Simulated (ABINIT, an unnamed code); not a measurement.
# Quasiparticle gap of TlBr (Pm-3m) in ABINIT, part 2 of 3

Wanted: ground state, empty states, screening and self-energy for TlBr (Pm-3m).

ABINIT 10.8.3; PBE and many-body steps on it, plane waves. Known limits of the many-body steps: not at the basis limit; no spin-orbit coupling; coarse k mesh.

So far. Step 2 (Ground state): The gap is direct, at (0.500, 0.000, 0.000).

### 3. Bands along the symmetry lines

Level of this step: DFT, PBE, plane waves, norm-conserving pseudopotentials (ABINIT).

Levels along a band path, at the cheap level, show where the edges lie and whether the meshes to come will hold them.

File run.abi:

```
acell 3*1.0 Angstrom
rprim 
  3.980000000000 0.000000000000 0.000000000000
  0.000000000000 3.980000000000 0.000000000000
  0.000000000000 0.000000000000 3.980000000000
ntypat 2
znucl 81 35
natom 2
typat 1 2
xred 
  0.000000000000 0.000000000000 0.000000000000
  0.500000000000 0.500000000000 0.500000000000
pp_dirpath "pseudos"
pseudos "Tl.upf, Br.upf"
ecut 34
iscf -2
irdden 1
kptopt 0
nkpt 50
kpt 
  0.00000000 0.00000000 0.00000000
  0.00000000 0.06250000 0.00000000
  0.00000000 0.12500000 0.00000000
  0.00000000 0.18750000 0.00000000
  0.00000000 0.25000000 0.00000000
  0.00000000 0.31250000 0.00000000
  0.00000000 0.37500000 0.00000000
  0.00000000 0.43750000 0.00000000
  0.00000000 0.50000000 0.00000000
  0.06250000 0.50000000 0.00000000
  0.12500000 0.50000000 0.00000000
  0.18750000 0.50000000 0.00000000
  0.25000000 0.50000000 0.00000000
  0.31250000 0.50000000 0.00000000
  0.37500000 0.50000000 0.00000000
  0.43750000 0.50000000 0.00000000
  0.50000000 0.50000000 0.00000000
  0.43750000 0.43750000 0.00000000
  0.37500000 0.37500000 0.00000000
  0.31250000 0.31250000 0.00000000
  0.25000000 0.25000000 0.00000000
  0.18750000 0.18750000 0.00000000
  0.12500000 0.12500000 0.00000000
  0.06250000 0.06250000 0.00000000
  0.00000000 0.00000000 0.00000000
  0.06250000 0.06250000 0.06250000
  0.12500000 0.12500000 0.12500000
  0.18750000 0.18750000 0.18750000
  0.25000000 0.25000000 0.25000000
  0.31250000 0.31250000 0.31250000
  0.37500000 0.37500000 0.37500000
  0.43750000 0.43750000 0.43750000
  0.50000000 0.50000000 0.50000000
  0.43750000 0.50000000 0.43750000
  0.37500000 0.50000000 0.37500000
  0.31250000 0.50000000 0.31250000
  0.25000000 0.50000000 0.25000000
  0.18750000 0.50000000 0.18750000
  0.12500000 0.50000000 0.12500000
  0.06250000 0.50000000 0.06250000
  0.00000000 0.50000000 0.00000000
  0.50000000 0.50000000 0.50000000
  0.50000000 0.50000000 0.43750000
  0.50000000 0.50000000 0.37500000
  0.50000000 0.50000000 0.31250000
  0.50000000 0.50000000 0.25000000
  0.50000000 0.50000000 0.18750000
  0.50000000 0.50000000 0.12500000
  0.50000000 0.50000000 0.06250000
  0.50000000 0.50000000 0.00000000
istwfk *1
nband 26
nbdbuf 2
tolwfr 1e-08
nstep 40
prtwf 0
prtvol 0
indata_prefix "in"
outdata_prefix "out"
tmpdata_prefix "tmp"
```

Command:

```
$ OMP_NUM_THREADS=1 mpirun -n 8 abinit run.abi > log
```

Numbers of over 12 decimals in the logs are rounded to 6 here.

Output:

```text
.Version 10.8.3 of ABINIT. v10.8.2 released Aug 2026.

 Symmetries : space group Pm -3 m (#221); Bravais cP (primitive cubic)
[... echo of the input left out ...]
== DATASET  1 ==================================================================
-   mpi_nproc: 8, omp_nthreads: 1 (-1 if OMP is not activated)

--- !DatasetInfo
iteration_state: {dtset: 1, }
dimensions: {natom: 2, nkpt: 50, mband: 26, nsppol: 1, nspinor: 1, nspden: 1, mpw: 4068, }
cutoff_energies: {ecut:  34.0, pawecutdg:  -1.0, }
electrons: {nelect:   3.80000000E+01, charge:   0.00000000E+00, occopt:   1.00000000E+00, tsmear:   1.00000000E-02, }

 Real(R)+Recip(G) space primitive vectors, cartesian coordinates (Bohr,Bohr^-1):
 R(1)=  7.5211100  0.0000000  0.0000000  G(1)=  0.1329591  0.0000000  0.0000000
 R(2)=  0.0000000  7.5211100  0.0000000  G(2)=  0.0000000  0.1329591  0.0000000
 R(3)=  0.0000000  0.0000000  7.5211100  G(3)=  0.0000000  0.0000000  0.1329591
 Unit cell volume ucvol=  4.2544735E+02 bohr^3
 Angles (23,13,12)=  9.00000000E+01  9.00000000E+01  9.00000000E+01 degrees

 getcut: wavevector=  0.0000  0.0000  0.0000  ngfft=  40  40  40
         ecut(hartree)=     34.000   => boxcut(ratio)=   2.02616

--- Pseudopotential description ------------------------------------------------
- Tl Generated using ONCVPSP code by D. R. Hamann
- 81.00000  21.00000  220201                  znucl, zion, pspdat
12 -101130 3 -1 2026                          pspcod,pspxc,lmax,lloc,mmax
     nproj     2     2     2     1
  pspatm : epsatm=   25.91746799
         --- l  ekb(1:nproj) -->
             0   15.652818    1.765788
             1    7.550351    1.235040
             2    3.870454    0.539641
             3    7.670230
 pspatm: atomic psp has been read  and splines computed

- Br Generated using ONCVPSP code by D. R. Hamann
- 35.00000  17.00000  171031                  znucl, zion, pspdat
12 -101130 2 -1 1098                          pspcod,pspxc,lmax,lloc,mmax
     nproj     2     2     2     0
  pspatm : epsatm=   32.00824270
         --- l  ekb(1:nproj) -->
[...]
pspatm: atomic psp has been read  and splines computed

--------------------------------------------------------------------------------

================================================================================
 prteigrs : about to open file out_EIG
 Non-SCF case, kpt    1 (  0.00000  0.00000  0.00000), residuals and eigenvalues=
  5.05E-09  2.85E-09  3.17E-09  7.59E-09  2.13E-09  4.49E-09  7.16E-09  1.18E-09
  4.45E-09  5.03E-09  1.44E-09  5.18E-09  4.48E-09  7.27E-09  4.97E-09  3.92E-09
  2.69E-09  4.78E-09  9.86E-09  4.32E-09  8.67E-09  3.03E-09  7.12E-09  6.64E-09
  1.83E-06  5.19E-07
 -4.4699E+00 -2.4528E+00 -2.4528E+00 -2.4528E+00 -2.0452E+00 -2.0452E+00
 -2.0452E+00 -2.0452E+00 -2.0452E+00 -3.6422E-01 -2.3094E-01 -2.3094E-01
 -2.2448E-01 -2.2448E-01 -2.2448E-01 -3.0160E-02  9.2786E-02  9.2786E-02
[...]
5.5074E-01  6.3585E-01
 Non-SCF case, kpt    2 (  0.00000  0.06250  0.00000), residuals and eigenvalues=
[...]
Non-SCF case, kpt    3 (  0.00000  0.12500  0.00000), residuals and eigenvalues=
[...]
Non-SCF case, kpt   49 (  0.50000  0.50000  0.06250), residuals and eigenvalues=
[...]
Non-SCF case, kpt   50 (  0.50000  0.50000  0.00000), residuals and eigenvalues=
[...]
-2.2607E-01 -2.2462E-01 -2.2258E-01  2.9607E-03  3.3068E-02  3.3068E-02
  1.1421E-01  3.1966E-01  3.1966E-01  4.1216E-01  4.2356E-01  5.2094E-01
[...]
--- !ResultsGS
iteration_state: {dtset: 1, }
comment   : Summary of ground state results
lattice_vectors:
- [  7.5211100,   0.0000000,   0.0000000, ]
- [  0.0000000,   7.5211100,   0.0000000, ]
- [  0.0000000,   0.0000000,   7.5211100, ]
lattice_lengths: [   7.52111,    7.52111,    7.52111, ]
lattice_angles: [ 90.000,  90.000,  90.000, ] # degrees, (23, 13, 12)
lattice_volume:   4.2544735E+02
convergence: {deltae:  0.000E+00, res2:  0.000E+00, residm:  9.991E-09, diffor:  0.000E+00, }
etotal    :  -3.26493467E+02
entropy   :   0.00000000E+00
fermie    :   1.40602578E-01
cartesian_stress_tensor: null
pressure_GPa: null
xred      :
- [  0.0000E+00,   0.0000E+00,   0.0000E+00, Tl]
- [  5.0000E-01,   5.0000E-01,   5.0000E-01, Br]
cartesian_forces: null
force_length_stats: {min: null, max: null, mean: null, }

 Integrated electronic density in atomic spheres:
 ------------------------------------------------
 Atom  Sphere_radius  Integrated_density
[...]
================================================================================

 ----iterations are completed or convergence reached----

 Mean square residual over all n,k,spin=   52.140E-10; max=  99.907E-10
 reduced coordinates (array xred) for    2 atoms
       0.000000000000      0.000000000000      0.000000000000
       0.500000000000      0.500000000000      0.500000000000

 cartesian coordinates (angstrom) at end:
    1      0.000000     0.000000     0.000000
    2      1.990000     1.990000     1.990000
 length scales=  1.889726125908  1.889726125908  1.889726125908 bohr
              =  1.000000000000  1.000000000000  1.000000000000 angstroms
 prteigrs : about to open file out_EIG
 Eigenvalues (hartree) for nkpt=  50  k points:
 kpt#   1, nband= 26, wtk=  1.00000, kpt=  0.0000  0.0000  0.0000 (reduced coord)
[...]
kpt#   2, nband= 26, wtk=  1.00000, kpt=  0.0000  0.0625  0.0000 (reduced coord)
[...]
kpt#   3, nband= 26, wtk=  1.00000, kpt=  0.0000  0.1250  0.0000 (reduced coord)
[...]
kpt#  49, nband= 26, wtk=  1.00000, kpt=  0.5000  0.5000  0.0625 (reduced coord)
[...]
0.53178    0.54035
 kpt#  50, nband= 26, wtk=  1.00000, kpt=  0.5000  0.5000  0.0000 (reduced coord)
[...]
-2.04516   -0.35139   -0.22828   -0.22607   -0.22607   -0.22462   -0.22258    0.00296
   0.03307    0.03307    0.11421    0.31966    0.31966    0.41216    0.42356    0.52094
   0.52729    0.52729

== END DATASET(S) ==============================================================
================================================================================

 -outvars: echo values of variables after computation  --------
            nband          26
             nkpt          50
          spgroup         221
 [... the other variables as echoed above ...]

 Calculation completed.
```

This step gave:

```
gap                        : 1.863 eV
k of the valence top       : 0, 0.5, 0
k of the conduction bottom : 0, 0.5, 0
least direct gap           : 1.863 eV
```

The gap is 1.863 eV, as in the run before at this level.

Electronic bands along the path, in eV, zero at the top of the highest filled band:

```tsv
point	band 16	band 17	band 18	band 19	band 20	band 21	band 22	band 23
Γ	-4.65	-1.30	-1.30	-1.30	7.02	7.02	7.23	7.23
halfway	-5.10	-1.07	-1.07	-0.92	4.08	6.49	6.49	7.40
X	-5.53	-0.80	-0.80	0.00	1.86	5.77	5.77	8.02
halfway	-4.99	-2.10	-1.12	-0.76	3.40	5.11	6.39	8.68
M	-3.75	-2.93	-2.93	-0.72	4.87	4.87	7.39	7.70
halfway	-4.98	-2.18	-0.92	-0.37	3.63	5.45	6.50	8.65
Γ	-4.65	-1.30	-1.30	-1.30	7.02	7.02	7.23	7.23
halfway	-4.73	-1.84	-1.84	-0.57	4.45	4.45	4.91	9.99
R	-2.75	-1.92	-1.92	-1.92	2.15	2.15	2.15	12.81
halfway	-4.47	-2.07	-1.43	-1.39	3.49	3.64	5.83	9.76
X	-5.53	-0.80	-0.80	0.00	1.86	5.77	5.77	8.02
jump to R	-2.75	-1.92	-1.92	-1.92	2.15	2.15	2.15	12.81
halfway	-3.34	-2.49	-2.49	-1.38	3.42	3.42	4.13	9.71
M	-3.75	-2.93	-2.93	-0.72	4.87	4.87	7.39	7.70
```

The electronic bands as a text plot (rows in eV, shown from -8.0 to 7.2 only):

```
    6.9 |+++         +  +++   +++++                             +
    6.3 |+  +++    ++      +++ +++ +++               ++++      +
    5.6 | +    ++++         ++++                    +   ++
    5.0 |  +       +++++++++         ++++++           ++      + +
    4.4 |   +        +  ++    +         ++        ++ +       + +
    3.7 |                 ++++            +++    +  +         +
    3.1 |    +     ++                      ++    +++ +++    ++
    2.5 |     +   +                          +  ++      + ++
    1.8 |      +++                            ++         +
    1.2 |
    0.6 |
   -0.1 |      ****         **        **                **
   -0.7 |   ********************     *  **           *****     **
   -1.3 |****     * *     *   ********    *       ******    ***
   -2.0 |          ***      ***       ****************    **
   -2.6 |            ** ****                  ***         * *****
   -3.2 |              *                     *   *         ****
   -3.9 |             ****                 **     **           **
   -4.5 |**          *    *     *****   ***         *
   -5.1 |  ****   ***      *****     ***             ***
   -5.8 |      ***                                      **
   -6.4 |
   -7.0 |
   -7.7 |
         Γ      X      M          Γ            R        X|R     M
```

### 4. Empty states on the mesh, 4×4×4 mesh, 846 bands

The sums over transitions need many empty states on a uniform mesh; this step solves for them.

File run.abi:

```
acell 3*1.0 Angstrom
rprim 
  3.980000000000 0.000000000000 0.000000000000
  0.000000000000 3.980000000000 0.000000000000
  0.000000000000 0.000000000000 3.980000000000
ntypat 2
znucl 81 35
natom 2
typat 1 2
xred 
  0.000000000000 0.000000000000 0.000000000000
  0.500000000000 0.500000000000 0.500000000000
pp_dirpath "pseudos"
pseudos "Tl.upf, Br.upf"
ecut 34
ngkpt 4 4 4
nshiftk 1
shiftk 0 0 0
kptopt 1
chksymbreak 0
irdden 1
istwfk *1
nband 846
prtvol 0
optdriver 6
gwr_task "HDIAGO"
paral_kgb 0
occopt 1
indata_prefix "in"
outdata_prefix "out"
tmpdata_prefix "tmp"
```

Output:

```text
[banner, memory and clock lines left out]
.Version 10.8.3 of ABINIT. v10.8.2 released Aug 2026.

 Symmetries : space group Pm -3 m (#221); Bravais cP (primitive cubic)
[... echo of the input left out ...]
== DATASET  1 ==================================================================
-   mpi_nproc: 8, omp_nthreads: 1 (-1 if OMP is not activated)

--- !DatasetInfo
iteration_state: {dtset: 1, }
dimensions: {natom: 2, nkpt: 10, mband: 846, nsppol: 1, nspinor: 1, nspden: 1, mpw: 4068, }
cutoff_energies: {ecut:  34.0, pawecutdg:  -1.0, }
electrons: {nelect:   3.80000000E+01, charge:   0.00000000E+00, occopt:   1.00000000E+00, tsmear:   1.00000000E-02, }

.Using double precision arithmetic; gwpc =  8

- Reading GS density from: in_DEN

--- Pseudopotential description ------------------------------------------------
- Tl Generated using ONCVPSP code by D. R. Hamann
- 81.00000  21.00000  220201                  znucl, zion, pspdat
12 -101130 3 -1 2026                          pspcod,pspxc,lmax,lloc,mmax
     nproj     2     2     2     1
  pspatm : epsatm=   25.91746799
         --- l  ekb(1:nproj) -->
             0   15.652818    1.765788
             1    7.550351    1.235040
             2    3.870454    0.539641
             3    7.670230
 pspatm: atomic psp has been read  and splines computed

- Br Generated using ONCVPSP code by D. R. Hamann
- 35.00000  17.00000  171031                  znucl, zion, pspdat
12 -101130 2 -1 1098                          pspcod,pspxc,lmax,lloc,mmax
     nproj     2     2     2     0
  pspatm : epsatm=   32.00824270
         --- l  ekb(1:nproj) -->
             0    8.479780    0.885943
             1    5.489786    0.992404
             2   -9.090900   -4.055053
 pspatm: atomic psp has been read  and splines computed

   2.20117701E+03                                ecore*ucvol(ha*bohr**3)

 Total charge density [el/Bohr^3]
)     Maximum=    2.4070E+00  at reduced coord.    0.5250    0.5500    0.5750
)     Minimum=    7.9497E-04  at reduced coord.    0.5000    0.5000    0.5000
   Integrated=    3.8000E+01

 === KS gaps after direct diagonalization ===
 Direct band gap semiconductor
 Fundamental gap:     1.862 (eV)
   VBM:     3.826 (eV) at k: [ 5.0000E-01,  0.0000E+00,  0.0000E+00]
   CBM:     5.688 (eV) at k: [ 5.0000E-01,  0.0000E+00,  0.0000E+00]
 Direct gap:         1.862 (eV) at k: [ 5.0000E-01,  0.0000E+00,  0.0000E+00]

== END DATASET(S) ==============================================================

 -outvars: echo values of variables after computation  --------
           etotal      0.0000000000E+00
            nband         846
             nkpt          10
          spgroup         221
 [... the other variables as echoed above ...]

 Calculation completed.
```

This step gave:

- gap: 1.862 eV
- k of the valence top: 0.5, 0, 0
- k of the conduction bottom: 0.5, 0, 0
- least direct gap: 1.862 eV
- k points computed: 10
- lowest point of the top converged band, above the valence top: 306.1972 eV

On this mesh the gap is 1.862 eV.

### 5. Screening, 4×4×4 mesh, 838 bands, screening to 381 eV

The RPA dielectric matrix is built and inverted for each q.

This step: RPA screening on PBE, plane waves, norm-conserving pseudopotentials.

run.abi: that of step 4 with these lines changed.

```diff
@@ -20,10 +20,11 @@
 chksymbreak 0
-irdden 1
 istwfk *1
-nband 846
-prtvol 0
-optdriver 6
-gwr_task "HDIAGO"
-paral_kgb 0
 occopt 1
+irdwfk 1
+optdriver 3
+nband 838
+ecuteps 14
+inclvkb 2
+awtr 1
+symchi 1
 indata_prefix "in"
```

Output:

```text
.Version 10.8.3 of ABINIT. v10.8.2 released Aug 2026.

 Symmetries : space group Pm -3 m (#221); Bravais cP (primitive cubic)
[... echo of the input left out ...]
== DATASET  1 ==================================================================
-   mpi_nproc: 8, omp_nthreads: 1 (-1 if OMP is not activated)

--- !DatasetInfo
iteration_state: {dtset: 1, }
dimensions: {natom: 2, nkpt: 10, mband: 838, nsppol: 1, nspinor: 1, nspden: 1, mpw: 4068, }
cutoff_energies: {ecut:  34.0, pawecutdg:  -1.0, }
electrons: {nelect:   3.80000000E+01, charge:   0.00000000E+00, occopt:   1.00000000E+00, tsmear:   1.00000000E-02, }

 SCREENING: Calculation of the susceptibility and dielectric matrices

 Based on a program developped by R.W. Godby, V. Olevano, G. Onida, and L. Reining.
 Incorporated in ABINIT by V. Olevano, G.-M. Rignanese, and M. Torrent.
.Using double precision arithmetic ; gwpc =  8

[... cell and pseudopotentials left out ...]
--------------------------------------------------------------------------------

 ==== K-mesh for the wavefunctions ====
 Number of points in the irreducible wedge :    10
[... list of points left out ...]
 Together with 48 symmetry operations and time-reversal symmetry
 yields    64 points in the full Brillouin Zone.

 ==== Q-mesh for the screening function ====
 Number of points in the irreducible wedge :    10
[... list of points left out ...]
 Together with 48 symmetry operations and time-reversal symmetry
 yields    64 points in the full Brillouin Zone.

 setmesh: FFT mesh size selected  =    36x   36x   36
          total number of points  =        46656

 vcoul_init : cutoff-mode = AUXILIARY_FUNCTION
 q-points for optical limit:   1
     1)      0.000010    0.000020    0.000030

- screening: taking advantage of time-reversal symmetry
- Maximum band index for partially occupied states nbvw = 19
- Remaining bands to be divided among processors   nbcw = 819
- Number of bands treated by each node ~102

 Number of electrons calculated from density =   38.0000; Expected =   38.0000
 average of density, n =  0.089318
 r_s =    1.3878
 omega_plasma =   28.8287 [eV]

 calculating chi0 at frequencies [eV] :
  1    0.000000E+00    0.000000E+00
  2    0.000000E+00    2.882866E+01

--------------------------------------------------------------------------------
  q-point number  1        q = ( 0.000000, 0.000000, 0.000000) [r.l.u.]
--------------------------------------------------------------------------------
[... chi0 elements left out ...]
 For q-point:  0.000010 0.000020 0.000030
  dielectric constant =   6.5289
  dielectric constant without local fields =   7.5566

  Average fulfillment of the sum rule on Im[epsilon] for q-point    1 :    131.94  [%]
[... wings left out ...]
  q-point number  2        q = ( 0.250000, 0.000000, 0.000000) [r.l.u.]
--------------------------------------------------------------------------------
[... chi0 elements left out ...]
  Average fulfillment of the sum rule on Im[epsilon] for q-point    2 :    145.23  [%]

 [... 8 further q-points ...]
```

This step gave:

| Quantity | Value |
| --- | --- |
| ε∞ with local fields, on this mesh, along the program's q direction | 6.529 |
| the same without local fields | 7.557 |
| plasma frequency | 28.83 eV |
| plane waves in the screening matrix | 1045 |

Local fields lower ε∞ by 14 %. On a Γ-centred mesh this coarse the value itself is usually too large, while a short band sum pulls it down.

(Part 2 of 3 ends here.)

[Paths, hosts, dates, memory and timing lines, banners, echoed tables and standing remarks are left out of the program output.]

[Logs are printed without paths, hosts, clocks, repeated set-up lines and the standing remarks that a program may print on its own settings, such as how far it seeks lower states.]

[Runs of the session that timed out or met a known fault of the program may be left out.]

[Hosts, paths, dates, database ids (printed as entryN), source tags and the programs' standing remarks are cut or masked in the printed files.]

[G0W0 gaps are taken among the corrected bands and points alone; a level outside them can change the order at an edge.]

[Where the unnamed code stands beside ABINIT at settings called matched, ABINIT's density can come from a denser mesh and the files from another edition; pairs whose starting gaps differed by over 0.03 eV were left out, so agreement reads better than it is.]
